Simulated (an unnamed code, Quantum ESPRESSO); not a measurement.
## Barium (Im-3m): phonons and their coupling to the electrons

How strong is the electron-phonon coupling in Barium (Im-3m)?

Main program and level: Quantum ESPRESSO 7.5; DFT PBEsol, scalar-relativistic, plane waves, PseudoDojo norm-conserving pseudopotentials.

Most raw output is cut from this account.

The database entry behind the starting cell differs from later determinations by our own check (0.1 to 0.3 % short, probably kX units), so it need not match the best structure at ambient conditions.

**1. The structure**

The structure is cubic, space group Im-3m (No. 229). Conventional cell: a = 5.013 Å, b = 5.013 Å, c = 5.013 Å, α = 90.00°, β = 90.00°, γ = 90.00°. Nearest to Ba lie 8 Ba at 4.34 Å.

**2. A probe with smearing**

A cheap run with smearing and empty bands tells whether the crystal has a gap, which decides between fixed occupations and smearing later on.

The input, probe.in:

```
 &control
    calculation='scf',
    prefix='x',
    outdir='./tmp',
    pseudo_dir='./pseudo',
    tprnfor=.true.,
    tstress=.true.,
    verbosity='high',
 /
 &system
    ibrav=3,
    celldm(1)=9.47319706,
    nat=1,
    ntyp=1,
    ecutwfc=57.0,
    occupations='smearing',
    smearing='gaussian',
    degauss=0.01,
 /
 &electrons
    conv_thr=1.0d-07,
    mixing_beta=0.7,
    electron_maxstep=100,
 /
ATOMIC_SPECIES
 Ba    137.3270  Ba.upf
ATOMIC_POSITIONS crystal
 Ba     0.000000000   0.000000000   0.000000000
K_POINTS automatic
 6 6 6 0 0 0
```

The run is started by

```bash
> OMP_NUM_THREADS=1 mpirun -n 4 pw.x -nk 4 -in probe.in > probe.out
```

This step gave:

| Item | Value |
| --- | --- |
| volume per atom | 62.99 Å³ |
| pressure | -0.537 GPa |
| gap on the k-mesh | 0 eV |

No gap opens on this mesh, so smearing is kept; the start stands at -0.54 GPa.

**3. Relaxation**

Frequencies change by per cents with a per cent of volume, so the structure is first brought to rest at this level of theory.

The input, relax.in:

```
 &control
    calculation='vc-relax',
    prefix='x',
    outdir='./tmp',
    pseudo_dir='./pseudo',
    tprnfor=.true.,
    tstress=.true.,
    forc_conv_thr=2.0d-05,
    etot_conv_thr=1.0d-07,
    nstep=40,
 /
 &system
    ibrav=3,
    celldm(1)=9.47319706,
    nat=1,
    ntyp=1,
    ecutwfc=57.0,
    occupations='smearing',
    smearing='mv',
    degauss=0.02,
 /
 &electrons
    conv_thr=1.0d-11,
    mixing_beta=0.7,
    electron_maxstep=100,
 /
 &ions
 /
 &cell
    press_conv_thr=0.2,
 /
ATOMIC_SPECIES
 Ba    137.3270  Ba.upf
ATOMIC_POSITIONS crystal
 Ba     0.000000000   0.000000000   0.000000000
K_POINTS automatic
 10 10 10 0 0 0
```

The run is started by

```bash
> OMP_NUM_THREADS=1 mpirun -n 4 pw.x -nk 4 -in relax.in > relax.out
```

The steps of the relaxation:

```tsv
step	energy less that of the first step (eV)	largest force (eV/Å)	pressure (GPa)	volume (Å³)
1	0.0000	0.0000	-0.61	62.99
2	-0.0007	0.0000	-0.59	62.79
3	-0.0018	0.0000	-0.55	62.50
4	-0.0032	0.0000	-0.50	62.06
5	-0.0051	0.0000	-0.41	61.40
6	-0.0072	0.0000	-0.28	60.43
7	-0.0088	0.0000	-0.07	58.98
8	-0.0089	0.0000	0.00	58.55
9	-0.0089	0.0000	0.00	58.56
10	-0.0089	0.0000	0.00	58.56
```

```tsv
conventional cell, symmetrised	before	after	change
a (Å)	5.013	4.893	-2.4 %
b (Å)	5.013	4.893	-2.4 %
c (Å)	5.013	4.893	-2.4 %
volume (Å³/atom)	62.99	58.56	-7.0 %
```

The relaxed structure:

```cif
data_structure
_symmetry_space_group_name_H-M 'P 1'
_symmetry_Int_Tables_number 1
_cell_length_a 4.2371
_cell_length_b 4.2371
_cell_length_c 4.2371
_cell_angle_alpha 70.529
_cell_angle_beta 109.471
_cell_angle_gamma 70.529
_cell_volume 58.56
loop_
_atom_site_label
_atom_site_type_symbol
_atom_site_fract_x
_atom_site_fract_y
_atom_site_fract_z
_atom_site_occupancy
Ba1 Ba 0.00000 0.00000 0.00000 1
```

The last row of the table of steps is pw.x's closing run on a basis chosen anew for the final cell, so its energy can jump.

This step gave:

```
volume per atom : 58.56 Å³
pressure        : -0.001 GPa
```

The volume changes by -7.0 % from the cell with which this run began.

**4. Self-consistent run for the response**

The response is built on this ground state, so it is converged far tighter than an energy would need. Smearing stays on, as the first look found no gap above 0.3 eV.

The input, scf.in:

```
 &control
    calculation='scf',
    prefix='x',
    outdir='./tmp',
    pseudo_dir='./pseudo',
    tprnfor=.true.,
    tstress=.true.,
 /
 &system
    ibrav=3,
    celldm(1)=9.24563817,
    nat=1,
    ntyp=1,
    ecutwfc=57.0,
    occupations='smearing',
    smearing='mv',
    degauss=0.02,
 /
 &electrons
    conv_thr=1.0d-12,
    mixing_beta=0.7,
    electron_maxstep=100,
 /
ATOMIC_SPECIES
 Ba    137.3270  Ba.upf
ATOMIC_POSITIONS crystal
 Ba     0.000000000   0.000000000   0.000000000
K_POINTS automatic
 10 10 10 0 0 0
```

The run is started by

```bash
> OMP_NUM_THREADS=1 mpirun -n 4 pw.x -nk 4 -in scf.in > scf.out
```

The cell stands at -0.001 GPa, close enough for phonons.

**5. Levels on a dense mesh**

The coupling is a sum over pairs of states at the Fermi level and needs a much denser mesh than the density does.

scf_fit.in, as its differences from scf.in of step 4:

```diff
@@ -17,5 +17,6 @@
     degauss=0.02,
+    la2F=.true.,
  /
  &electrons
-    conv_thr=1.0d-12,
+    conv_thr=1.0d-10,
     mixing_beta=0.7,
@@ -28,2 +29,2 @@
 K_POINTS automatic
- 10 10 10 0 0 0
+ 20 20 20 0 0 0
```

The run is started by

```bash
> OMP_NUM_THREADS=1 mpirun -n 4 pw.x -nk 4 -in scf_fit.in > scf_fit.out
```

This step gave:

```
pressure : -0.01 GPa
```

**6. Self-consistent run for the response**

The run on the dense mesh left its levels for the electron-phonon sums; ph.x needs the ground state on the coarse mesh, so pw.x runs once more in the same folder.

scf.in is that of step 4.

The run is started by

```bash
> OMP_NUM_THREADS=1 mpirun -n 4 pw.x -nk 4 -in scf.in > scf.out
```

Numbers from this step:

| Property | Result |
| --- | --- |
| pressure | -0.001 GPa |

**7. Linear response on the mesh**

Linear response treats each wavevector in the unit cell, with no supercell; the 2×2×2 mesh fixes the range of the force constants to be had. The change of the potential is kept for the electron-phonon matrix elements.

The input, ph.in:

```
phonons
 &inputph
    prefix='x',
    outdir='./tmp',
    fildyn='x.dyn',
    tr2_ph=1.0d-18,
    alpha_mix(1)=0.4,
    nmix_ph=8,
    ldisp=.true.,
    nq1=2,
    nq2=2,
    nq3=2,
    electron_phonon='interpolated',
    fildvscf='dvscf',
    el_ph_sigma=0.005,
    el_ph_nsigma=10,
 /
```

The run is started by

```bash
> OMP_NUM_THREADS=1 mpirun -n 4 ph.x -nk 4 -in ph.in > ph.out
```

Numbers from this step:

```
largest acoustic frequency at the zone centre before the sum rule  : -3.03 cm⁻¹
lowest mode on the q mesh (acoustic ones at the zone centre apart) : 23.24 cm⁻¹
```

Frequencies (cm⁻¹) at each irreducible wavevector; negative means imaginary. Frequencies by wavevector:

```tsv
q (fractions)	star	mode 1	mode 2	mode 3
0 0 0	1	-3.03	-3.03	-3.03
0 0 -0.5	6	23.24	52.57	79.9
-0.5 -0.5 -0.5	1	76.03	76.03	76.03
```

Couplings of single modes at a Gaussian broadening of 0.02 Ry, as ph.x prints them; it sets λ to zero for modes under 20 cm⁻¹. Mode couplings:

```tsv
q (fractions)	mode	frequency (cm⁻¹)	λ	linewidth γ (GHz)
0 0 -0.5	1	23.24	0.8304	3.27
0 0 -0.5	2	52.57	0.0692	1.39
0 0 -0.5	3	79.9	0.0206	0.96
-0.5 -0.5 -0.5	1	76.03	0.0274	1.15
-0.5 -0.5 -0.5	2	76.03	0.0273	1.15
-0.5 -0.5 -0.5	3	76.03	0.0273	1.15
```

The acoustic modes at Γ come out as far as 3.0 cm⁻¹ from zero, where they should vanish, a small numerical error.

**8. Fourier transform to real space**

The dynamical matrices of the mesh are Fourier-transformed to force constants in real space.

The input, q2r.in:

```
 &input
    fildyn='x.dyn',
    zasr='crystal',
    flfrc='x.fc',
    la2F=.true.,
 /
```

The run is started by

```bash
> q2r.x < q2r.in > q2r.out
```

**9. Dispersion**

From the force constants any wavevector is cheap; points of the mesh come back as solved, but for the sum rule and, in polar crystals, the LO-TO term at Γ; the rest is interpolation.

The input, matdyn.in:

```
 &input
    asr='crystal',
    flfrc='x.fc',
    flfrq='x.freq',
    flvec='x.modes',
    q_in_band_form=.true.,
    q_in_cryst_coord=.true.,
 /
8
  0.0000000   0.0000000   0.0000000  12  ! GAMMA
  0.5000000   0.5000000  -0.5000000  12  ! H
  0.5000000  -0.0000000  -0.5000000  12  ! N
  0.0000000   0.0000000   0.0000000  12  ! GAMMA
  0.7500000   0.2500000  -0.2500000  12  ! P
  0.5000000   0.5000000  -0.5000000   1  ! H
  0.7500000   0.2500000  -0.2500000  12  ! P
  0.5000000  -0.0000000  -0.5000000   1  ! N
```

The run is started by

```bash
> matdyn.x -in matdyn.in > matdyn.out
```

Read from the output:

| Item | Value |
| --- | --- |
| lowest frequency on the path | 0 cm⁻¹ |
| mean frequency | 53.2 cm⁻¹ |
| Debye temperature (second moment) | 104 K |
| logarithmic mean frequency | 49.7 cm⁻¹ |

Matdyn.x, sum rule crystal. Phonon branches along the path, in cm⁻¹:

```tsv
point	branch 1	branch 2	branch 3
Γ	0	0	0
halfway	53	53	59
H	76	76	76
halfway	56	65	78
N	23	53	80
halfway	16	37	56
Γ	0	0	0
halfway	33	33	65
P	58	58	58
halfway	46	72	72
H	76	76	76
jump to P	58	58	58
halfway	37	56	74
N	23	53	80
```

Lowest modes at the softest wavevector of the mesh; phase exp(i q.(R + tau)). Modes at q = (0.000, 0.500, 0.000):

```tsv
mode	frequency (cm⁻¹)
1	23.2
2	52.6
3	79.9
```

Displacements in mode 1 (23.2 cm⁻¹), the largest set to 1, in the home cell:
```
Ba1 1.00 1.00 0.00
```

Displacements in mode 3 (79.9 cm⁻¹), the largest set to 1, in the home cell:
```
Ba1 -1.00  1.00  0.00
```

Force constants by pair (phonopy on the run's constants); pairs near half the supercell's span include their periodic images. Pair force constants, by row:

```tsv
atom	neighbour	distance (Å)	third of the trace (eV/Å²)	along the pair's line (eV/Å²)
Ba1	itself	0	1.588	–
Ba1	Ba	4.237	-0.3649	-1.103
Ba1	Ba	4.893	-0.0428	-0.1603
```

Harmonic mean-square displacement, third of the trace. Mean-square displacements:

```tsv
T (K)	Ba1 U_eq (Å²)
0	0.00272
100	0.01139
300	0.03339
600	0.06664
```

Mode patterns, pair constants, displacements and means over the zone were worked out by phonopy from the force constants of q2r.x.

All branches are real along the path.

**10. Sums over the zone**

Sums over the zone need many more wavevectors than were solved, so the interpolation is sampled on a dense mesh.

The input, matdyn.in:

```
 &input
    asr='crystal',
    flfrc='x.fc',
    dos=.true.,
    fldos='x.dos',
    nk1=13,
    nk2=13,
    nk3=13,
    deltaE=0.3,
    la2F=.true.,
 /
```

The run is started by

```bash
> matdyn.x -in matdyn.in > matdyn.out
```

Read from the output:

* share of modes beyond 3i cm⁻¹ on the dense interpolated mesh: 0
* zero-point energy per atom: 9.91 meV
* heat capacity at 300 K: 24.79 J/(mol atoms K)
* vibrational entropy at 300 K: 60.66 J/(mol atoms K)

Tetrahedra. The phonon density of states by wavenumber; read off at these points:

```tsv
wavenumber (cm⁻¹)	phonon density of states (1/cm⁻¹/cell)
0.00	0
2.50	6.3e-5
5.00	2.5e-4
7.50	0.00101
10.00	0.00146
12.50	0.00295
15.00	0.00538
17.50	0.00726
20.00	0.0130
22.50	0.0187
25.00	0.0284
27.50	0.0355
30.00	0.0401
32.50	0.0448
35.00	0.0475
37.50	0.0538
40.00	0.0457
42.50	0.0409
45.00	0.0398
47.50	0.0398
50.00	0.0467
52.50	0.0600
55.00	0.0664
57.50	0.0561
60.00	0.0490
62.50	0.0447
65.00	0.0451
67.50	0.0489
70.00	0.0575
71.40	0.0994
72.50	0.0859
74.10	0.110
75.00	0.0984
75.90	0.150
77.50	0.0503
```

Harmonic thermodynamic functions per atom, summed over the density of states scaled to three modes an atom; melting is ignored. Thermodynamic functions:

```tsv
T (K)	F_vib (meV/atom)	S (J/mol-atom/K)	C_V (J/mol-atom/K)
0	9.91	0	0
50	6.05	18.38	20.35
100	-7.84	33.84	23.65
200	-52.56	50.63	24.61
300	-110.6	60.66	24.79
400	-177.3	67.8	24.86
500	-250.6	73.35	24.89
600	-329	77.89	24.91
700	-411.8	81.73	24.92
800	-498.2	85.06	24.92
900	-588	87.99	24.93
1000	-680.5	90.62	24.93
```

At 300 K the heat capacity has reached 99 % of the Dulong-Petit value.

**11. The same in the unnamed code**

The same cell goes through another code at the same cutoff. The files are of one family, but the unnamed code's library holds files of its own making for some heavy elements, so those for Ba may differ. Its k mesh is centred on Γ.

This step: DFT PBEsol, scalar-relativistic, plane waves, norm-conserving pseudopotentials of its library (PseudoDojo's, some remade) (unnamed code).

The input, input.yaml:

```yaml
crystal:
  lattice:
    - [2.4462905106, 2.4462905106, 2.4462905106]
    - [-2.4462905106, 2.4462905106, 2.4462905106]
    - [-2.4462905106, -2.4462905106, 2.4462905106]
  atoms:
    - { symbol: Ba, position: [0.0, 0.0, 0.0] }
kpoints:
  mp_grid: { grid: [10, 10, 10] }
hamiltonian:
  xc: pbesol
  pseudopotentials: { kind: nc, accuracy: standard }
scf:
  occupations: { method: cold, width: 0.27211 }
output:
  eigenvalues: true
basis:
  ecutwfc: 775.525
phonons:
  method: dfpt
  qmesh: [2, 2, 2]
  temperatures: { t_max: 1000, t_step: 50 }
  qpath:
    path:
      - [[0.0, 0.0, 0.0], [0.5, 0.5, -0.5], [0.5, 0.0, -0.5], [0.0, 0.0, 0.0], [0.75, 0.25, -0.25], [0.5, 0.5, -0.5]]
      - [[0.75, 0.25, -0.25], [0.5, 0.0, -0.5]]
    npoints: 12
  electrical_resistivity: { temperatures: [77, 300], mesh: [20, 20, 20] }
```

The run is started by

```bash
> dft run input.yaml --threads 4 --pin off --max-ram 8192MiB --backend cpu --events-out ev --progress --plain --runs-dir out
```

Elapsed: 38 s, on 4 threads; peak memory 1.1 GiB; 2.2 min of CPU time.

Read from the output:

```yaml
sum_rule_residual_before_enforcement: 4.80e-5 eV/Å²
mean_frequency: 52.9 cm⁻¹
debye_temperature_second_moment: 103 K
logarithmic_mean_frequency: 49.4 cm⁻¹
electron_phonon_coupling_constant: 0.2888
logarithmic_mean_frequency_weighted_by_the_coupling: 59.1 K
lowest_mode_on_the_q_mesh_acoustic_ones_at_the_zone_centre_apart: 23.28 cm⁻¹
zero_point_energy_per_atom: 9.84 meV
vibrational_entropy_at_300_k: 60.92 J/(mol atoms K)
```

The alpha^2 F by phonon energy; read off at these points:

phonon energy (meV), alpha^2 F and a bar:
```
    0.250      0.000 
    0.500      0.000 
    0.750      0.001 
    1.000      0.001 
    1.250      0.002 
    1.500      0.004 #
    1.750      0.006 #
    2.000      0.008 #
    2.250      0.011 ##
    2.500      0.016 ###
    2.750      0.027 ####
    3.000      0.083 #############
    3.250      0.089 ##############
    3.500      0.099 ###############
    3.750      0.105 ################
    4.000      0.117 ##################
    4.250      0.128 ####################
    4.500      0.148 #######################
    4.698      0.171 ##########################
    4.750      0.153 #######################
    5.000      0.105 ################
    5.250      0.086 #############
    5.500      0.079 ############
    5.750      0.076 ############
    6.000      0.078 ############
    6.250      0.092 ##############
    6.500      0.152 #######################
    6.654      0.166 #########################
    6.750      0.158 ########################
    7.000      0.151 #######################
    7.250      0.127 ###################
    7.500      0.106 ################
    7.750      0.096 ###############
    8.000      0.098 ###############
    8.250      0.093 ##############
    8.500      0.108 #################
    8.750      0.145 ######################
    9.000      0.186 #############################
    9.070      0.196 ##############################
    9.250      0.174 ###########################
    9.500      0.072 ###########
    9.750      0.012 ##
```

**12. Side by side: QE PseudoDojo and the unnamed code, library NC**

Worked out from the results:

- root-mean-square difference: 0.57 cm⁻¹
- largest difference: 0.72 cm⁻¹
- root-mean-square difference on the path: 0.4 cm⁻¹
- largest difference on the path: 0.7 cm⁻¹

Frequencies side by side, by row:

```tsv
q (reciprocal lattice)	mode	QE PseudoDojo (cm⁻¹)	unnamed code, library NC (cm⁻¹)
0 0 0	1	-3.03	0
0 0 0	2	-3.03	0
0 0 0	3	-3.03	0
0 0 -0.5	1	23.24	23.28
0 0 -0.5	2	52.57	52.4
0 0 -0.5	3	79.9	79.18
-0.5 -0.5 -0.5	1	76.03	75.35
-0.5 -0.5 -0.5	2	76.03	75.35
-0.5 -0.5 -0.5	3	76.03	75.35
```

The two runs side by side. Further quantities:

```tsv
quantity	QE PseudoDojo	unnamed code, library NC
λ	0.394	0.289
ω_log (K)	48.58	59.1
```

The interpolated bands of the two lie on top of each other.

At the solved wavevectors the largest difference (acoustic modes at Γ apart) is 0.9 % of the highest mode; λ differs by 36 %.

**13. What came out**

```yaml
space_group_after_relaxation: Im-3m
volume_per_atom: 58.6 Å³
q_mesh: 2×2×2
lowest_mode_on_the_q_mesh_acoustic_ones_at_the_zone_centre_apart: 23.2 cm⁻¹
zero_point_energy_per_atom: 9.91 meV
heat_capacity_at_300_k: 24.8 J/(mol atoms K)
vibrational_entropy_at_300_k: 60.7 J/(mol atoms K)
imaginary_modes_on_the_q_mesh: none
largest_difference_from_dft_library_nc: 0.72 cm⁻¹
```

In words: The λ that matdyn.x prints is not taken as a result: the unnamed code's value on the same meshes differs by more than 30 %. Barium (Im-3m) is dynamically stable on the 2×2×2 mesh; its spectrum reaches 80 cm⁻¹. QE PseudoDojo and the unnamed code, library NC agree to 0.72 cm⁻¹ (0.9 % of the highest mode compared) on all solved modes but the acoustic ones at Γ. These are harmonic frequencies at zero temperature: anharmonic shifts and linewidths and thermal expansion are left out. Spin-orbit coupling is left out, which can matter for the heavy elements here. In a metal the frequencies hang on the k mesh and the smearing, most of all near Kohn anomalies. The total energies of the two programs lie far apart, so at least one potential file in the unnamed code's library differs from the published one read by the first program. The q mesh stands for a supercell only 8.5 Å across, so branches between the solved wavevectors are rough.

[Host names and launcher messages were left out of these logs when they were recorded.]

[Logs are printed without paths, hosts, clocks, repeated set-up lines and the standing remarks that a program may print on its own settings, such as how far it seeks lower states.]

[Hosts, paths, dates, database ids (printed as entryN), source tags and the programs' standing remarks are cut or masked in the printed files.]
